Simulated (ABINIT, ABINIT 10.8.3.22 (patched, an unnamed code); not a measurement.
**TlBr (Pm-3m): G0W0 with ABINIT, start to end**

Aim: the G0W0 gap of TlBr (Pm-3m) on PBE, step by step.

Program: ABINIT 10.8.3.22 (patched build). Level of theory: PBE and many-body steps on it, plane waves. Results are calculated unless marked as measured.

This is a report of a sequence of runs, with most program output left out.

## Step 1: Set-up

It takes space group Pm-3m (No. 221, cubic). Conventional cell: a = 3.980 Å, b = 3.980 Å, c = 3.980 Å, α = 90.00°, β = 90.00°, γ = 90.00°. Nearest to Tl lie 8 Br at 3.45 Å. Nearest to Br lie 8 Tl at 3.45 Å. Farther neighbours and most contacts between anions are not listed.

The cell and positions come from the Crystallography Open Database and are kept as given unless a step says otherwise. Spin-orbit coupling is left out unless a step names it.

## Step 2: Ground state

This step: ABINIT 10.8.3.22 (patched build); DFT, PBE, plane waves, norm-conserving pseudopotentials.

The ground-state density comes first.

run.abi reads:

```
acell 3*1.0 Angstrom
rprim 
  3.980000000000 0.000000000000 0.000000000000
  0.000000000000 3.980000000000 0.000000000000
  0.000000000000 0.000000000000 3.980000000000
ntypat 2
znucl 81 35
natom 2
typat 1 2
xred 
  0.000000000000 0.000000000000 0.000000000000
  0.500000000000 0.500000000000 0.500000000000
pp_dirpath "pseudos"
pseudos "Tl.upf, Br.upf"
ecut 27
ngkpt 6 6 6
nshiftk 1
shiftk 0 0 0
kptopt 1
chksymbreak 0
nband 15
occopt 1
tolvrs 1e-10
nstep 60
prtwf 0
optforces 0
optstress 0
indata_prefix "in"
outdata_prefix "out"
tmpdata_prefix "tmp"
```

The run is started by

```
> abinit run.abi > log
```

Elapsed: 19 s, on 1 MPI rank of Arm Neoverse V2, shared host; peak memory 0.08 GiB.

Numbers from this step:

| Quantity | Value |
| --- | --- |
| total energy | -2084.4287 eV |
| gap | 1.863 eV |
| k of the valence top | 0.5, 0, 0 |
| k of the conduction bottom | 0.5, 0, 0 |
| least direct gap | 1.863 eV |

The gap is direct, at (0.500, 0.000, 0.000).

## Step 3: Bands along the symmetry lines

The cheap functional maps the bands first; the places of the edges decide which points the dearer methods must see.

run.abi reads:

```
acell 3*1.0 Angstrom
rprim 
  3.980000000000 0.000000000000 0.000000000000
  0.000000000000 3.980000000000 0.000000000000
  0.000000000000 0.000000000000 3.980000000000
ntypat 2
znucl 81 35
natom 2
typat 1 2
xred 
  0.000000000000 0.000000000000 0.000000000000
  0.500000000000 0.500000000000 0.500000000000
pp_dirpath "pseudos"
pseudos "Tl.upf, Br.upf"
ecut 27
iscf -2
irdden 1
kptopt 0
nkpt 50
kpt 
  0.00000000 0.00000000 0.00000000
  0.00000000 0.06250000 0.00000000
  0.00000000 0.12500000 0.00000000
  0.00000000 0.18750000 0.00000000
  0.00000000 0.25000000 0.00000000
  0.00000000 0.31250000 0.00000000
  0.00000000 0.37500000 0.00000000
  0.00000000 0.43750000 0.00000000
  0.00000000 0.50000000 0.00000000
  0.06250000 0.50000000 0.00000000
  0.12500000 0.50000000 0.00000000
  0.18750000 0.50000000 0.00000000
  0.25000000 0.50000000 0.00000000
  0.31250000 0.50000000 0.00000000
  0.37500000 0.50000000 0.00000000
  0.43750000 0.50000000 0.00000000
  0.50000000 0.50000000 0.00000000
  0.43750000 0.43750000 0.00000000
  0.37500000 0.37500000 0.00000000
  0.31250000 0.31250000 0.00000000
  0.25000000 0.25000000 0.00000000
  0.18750000 0.18750000 0.00000000
  0.12500000 0.12500000 0.00000000
  0.06250000 0.06250000 0.00000000
  0.00000000 0.00000000 0.00000000
  0.06250000 0.06250000 0.06250000
  0.12500000 0.12500000 0.12500000
  0.18750000 0.18750000 0.18750000
  0.25000000 0.25000000 0.25000000
  0.31250000 0.31250000 0.31250000
  0.37500000 0.37500000 0.37500000
  0.43750000 0.43750000 0.43750000
  0.50000000 0.50000000 0.50000000
  0.43750000 0.50000000 0.43750000
  0.37500000 0.50000000 0.37500000
  0.31250000 0.50000000 0.31250000
  0.25000000 0.50000000 0.25000000
  0.18750000 0.50000000 0.18750000
  0.12500000 0.50000000 0.12500000
  0.06250000 0.50000000 0.06250000
  0.00000000 0.50000000 0.00000000
  0.50000000 0.50000000 0.50000000
  0.50000000 0.50000000 0.43750000
  0.50000000 0.50000000 0.37500000
  0.50000000 0.50000000 0.31250000
  0.50000000 0.50000000 0.25000000
  0.50000000 0.50000000 0.18750000
  0.50000000 0.50000000 0.12500000
  0.50000000 0.50000000 0.06250000
  0.50000000 0.50000000 0.00000000
istwfk *1
nband 17
nbdbuf 2
tolwfr 1e-08
nstep 40
prtwf 0
prtvol 0
indata_prefix "in"
outdata_prefix "out"
tmpdata_prefix "tmp"
```

The run is started by

```
> abinit run.abi > log
```

It took 25 s on 1 MPI rank; peak memory 0.09 GiB.

Numbers from this step:

| Quantity | Value |
| --- | --- |
| gap | 1.863 eV |
| k of the valence top | 0, 0.5, 0 |
| k of the conduction bottom | 0, 0.5, 0 |
| least direct gap | 1.863 eV |

The gap is 1.863 eV, as in the run before at this level.

The electronic bands at the labelled points (eV, zero at the top of the highest filled band):

| point | band 7 | band 8 | band 9 | band 10 | band 11 | band 12 | band 13 | band 14 |
| --- | --- | --- | --- | --- | --- | --- | --- | --- |
| Γ | -4.65 | -1.30 | -1.30 | -1.30 | 7.02 | 7.02 | 7.23 | 7.23 |
| halfway | -5.10 | -1.06 | -1.06 | -0.92 | 4.08 | 6.49 | 6.49 | 7.40 |
| X | -5.53 | -0.80 | -0.80 | 0.00 | 1.86 | 5.77 | 5.77 | 8.04 |
| halfway | -5.00 | -2.09 | -1.12 | -0.76 | 3.40 | 5.11 | 6.39 | 8.69 |
| M | -3.75 | -2.92 | -2.92 | -0.71 | 4.88 | 4.88 | 7.39 | 7.70 |
| halfway | -4.99 | -2.18 | -0.91 | -0.37 | 3.63 | 5.45 | 6.50 | 8.66 |
| Γ | -4.65 | -1.30 | -1.30 | -1.30 | 7.02 | 7.02 | 7.23 | 7.23 |
| halfway | -4.73 | -1.84 | -1.84 | -0.57 | 4.45 | 4.45 | 4.91 | 10.01 |
| R | -2.76 | -1.92 | -1.92 | -1.92 | 2.15 | 2.15 | 2.15 | 12.81 |
| halfway | -4.47 | -2.06 | -1.43 | -1.39 | 3.49 | 3.65 | 5.83 | 9.77 |
| X | -5.53 | -0.80 | -0.80 | 0.00 | 1.86 | 5.77 | 5.77 | 8.04 |
| jump to R | -2.76 | -1.92 | -1.92 | -1.92 | 2.15 | 2.15 | 2.15 | 12.81 |
| halfway | -3.34 | -2.49 | -2.49 | -1.38 | 3.42 | 3.42 | 4.13 | 9.71 |
| M | -3.75 | -2.92 | -2.92 | -0.71 | 4.88 | 4.88 | 7.39 | 7.70 |

## Step 4: Empty states on the mesh, 2×2×2 mesh, 122 bands

The sums over transitions need many empty states on a uniform mesh; this step solves for them.

run.abi reads:

```
acell 3*1.0 Angstrom
rprim 
  3.980000000000 0.000000000000 0.000000000000
  0.000000000000 3.980000000000 0.000000000000
  0.000000000000 0.000000000000 3.980000000000
ntypat 2
znucl 81 35
natom 2
typat 1 2
xred 
  0.000000000000 0.000000000000 0.000000000000
  0.500000000000 0.500000000000 0.500000000000
pp_dirpath "pseudos"
pseudos "Tl.upf, Br.upf"
ecut 27
ngkpt 2 2 2
nshiftk 1
shiftk 0 0 0
kptopt 1
chksymbreak 0
iscf -2
irdden 1
istwfk *1
nband 122
nbdbuf 10
tolwfr 1e-09
nstep 60
prtvol 0
indata_prefix "in"
outdata_prefix "out"
tmpdata_prefix "tmp"
```

The run is started by

```
> abinit run.abi > log
```

Run time: 39 s. Hardware: 1 MPI rank; peak memory 0.08 GiB.

This step gave:

| Property | Result |
| --- | --- |
| gap | 1.863 eV |
| k of the valence top | 0.5, 0, 0 |
| k of the conduction bottom | 0.5, 0, 0 |
| least direct gap | 1.863 eV |
| k points computed | 4 |
| lowest point of the top converged band, above the valence top | 72.5347 eV |

On this mesh the gap is 1.863 eV.

## Step 5: Screening, 2×2×2 mesh, 112 bands, screening to 176.9 eV

The RPA dielectric matrix is built and inverted for each q.

This step: RPA screening on PBE, plane waves, norm-conserving pseudopotentials.

run.abi, as its differences from that of step 4:

```diff
@@ -20,10 +20,11 @@
 chksymbreak 0
-iscf -2
-irdden 1
 istwfk *1
-nband 122
-nbdbuf 10
-tolwfr 1e-09
-nstep 60
-prtvol 0
+occopt 1
+irdwfk 1
+optdriver 3
+nband 112
+ecuteps 6.5
+inclvkb 2
+awtr 1
+symchi 1
 indata_prefix "in"
```

The run is started by

```
> abinit run.abi > log
```

Wall time 13 s (1 MPI rank); peak memory 0.22 GiB.

Numbers from this step:

| Item | Value |
| --- | --- |
| ε∞ with local fields, on this mesh, along the program's q direction | 16.02 |
| the same without local fields | 18.20 |
| plasma frequency | 20.91 eV |
| plane waves in the screening matrix | 341 |

Local fields lower ε∞ by 12 %. On a Γ-centred mesh this coarse the value itself is usually too large, while a short band sum pulls it down.

## Step 6: Self-energy, 2×2×2 mesh, 112 bands, screening to 176.9 eV

The self-energy is evaluated for the states that the input lists, and the levels follow from it, in one-shot runs by the linearised quasiparticle equation.

This step: G0W0 on PBE, plane waves, norm-conserving pseudopotentials.

run.abi, as its differences from that of step 5:

```diff
@@ -23,8 +23,17 @@
 irdwfk 1
-optdriver 3
+optdriver 4
 nband 112
+gwcalctyp 0
+ecutsigx 27
+symsigma 1
+nkptgw 2
+kptgw 
+  0.5000000000 0.0000000000 0.0000000000
+  0.0000000000 0.0000000000 0.0000000000
+bdgw 
+  8 13
+  8 12
 ecuteps 6.5
-inclvkb 2
-awtr 1
-symchi 1
+irdscr 1
+ppmodel 1
 indata_prefix "in"
```

The run is started by

```
> abinit run.abi > log
```

Wall time 30 s (1 MPI rank); peak memory 0.25 GiB.

This step gave:

| Property | Result |
| --- | --- |
| G0W0 gap on the points computed | 2.496 eV |
| starting gap on the mesh | 1.863 eV |
| k of the valence top | 0.5, 0, 0 |
| k of the conduction bottom | 0.5, 0, 0 |
| Z at the valence top | 0.789 |
| Z at the conduction bottom | 0.813 |
| least direct G0W0 gap on the computed points | 2.496 eV |

The gap on the mesh goes from 1.86 eV to 2.50 eV, a correction of +0.63 eV.

Limits: finite bands, cutoff and mesh; exchange with frozen shells missing; no spin-orbit coupling; coarse k mesh. v1 is the top filled band, c1 the lowest empty one. The levels before and after the correction (eV, zero at the valence-band top of each column):

|  | conduction bottom | valence top |
| --- | --- | --- |
| Kohn-Sham | 1.86 | 0.00 |
| G0W0 | 2.50 | 0.00 |

|  | level | energy (eV) |
| --- | --- | --- |
| Kohn-Sham | (0.5 0 0) v3-v2 | -0.799 |
| Kohn-Sham | (0.5 0 0) v1 | 0.000 |
| Kohn-Sham | (0.5 0 0) c1 | 1.863 |
| Kohn-Sham | (0.5 0 0) c2-c3 | 5.773 |
| G0W0 | (0.5 0 0) v3-v2 | -0.732 |
| G0W0 | (0.5 0 0) v1 | 0.000 |
| G0W0 | (0.5 0 0) c1 | 2.496 |
| G0W0 | (0.5 0 0) c2-c3 | 6.577 |

## Step 7: Where the time went

Times are wall times on 1 MPI rank of Arm Neoverse V2, shared host, good to a factor of about two.

| step | time | share | memory (GiB) |
| --- | --- | --- | --- |
| ground state | 19 s | 15 % | 0.08 |
| bands along the symmetry lines | 25 s | 20 % | 0.09 |
| empty states on the mesh | 39 s | 31 % | 0.08 |
| screening | 13 s | 11 % | 0.22 |
| self-energy | 30 s | 24 % | 0.25 |

## Step 8: Results

```yaml
pbe_gap: 1.86 eV, direct
g0w0_gap_on_the_mesh: 2.50 eV
gw_settings: 2×2×2 mesh, 112 bands, screening to 176.9 eV, Godby-Needs plasmon pole
known_limits: not at the basis limit; exchange with frozen shells missing; no spin-orbit coupling; coarse k mesh
```

**Reading.** G0W0 moves the gap on the mesh from 1.86 eV to 2.50 eV (+0.63 eV), with Z of 0.79 and 0.81 at the edges. Local fields lower the RPA ε∞ on this mesh from 18.20 to 16.02; a Γ-centred mesh this coarse tends to raise both, most where the direct gap is narrow, while a short band sum lowers them. Only 2 of the mesh's irreducible points were corrected, so a valley elsewhere could overtake. Bands and cutoff are finite, so the gap is not at the basis limit. The miss can reach some tenths of an eV and take either sign; the mesh is an error of its own. In the G0W0 run levels were corrected at 2 k points alone, so a gap called «on the mesh» is the least over those, and an edge elsewhere would be missed. The 2×2×2 mesh is coarse for this cell, which bears on the long-range parts of exchange and screening. Where an edge is built on 6p states of lead, bismuth or thallium, scalar-relativistic gaps usually stand too wide, by a few tenths to over one eV. The norm-conserving file of at least one element keeps a d shell over frozen s and p shells of the same row. Exchange with those shells is missing from the self-energy, an error of 0.3 to 0.9 eV in cases checked, whose sign depends on which edge lies on those atoms. The many-body steps are scalar-relativistic: spin-orbit coupling is not in them.

[Paths, hosts, dates, memory and timing lines, banners, echoed tables and standing remarks are left out of the program output.]

[Logs are printed without paths, hosts, clocks, repeated set-up lines and the standing remarks that a program may print on its own settings, such as how far it seeks lower states.]

[Runs of the session that timed out or met a known fault of the program may be left out.]

[Hosts, paths, dates, database ids (printed as entryN), source tags and the programs' standing remarks are cut or masked in the printed files.]

[G0W0 gaps are taken among the corrected bands and points alone; a level outside them can change the order at an edge.]

[Where the unnamed code stands beside ABINIT at settings called matched, ABINIT's density can come from a denser mesh and the files from another edition; pairs whose starting gaps differed by over 0.03 eV were left out, so agreement reads better than it is.]
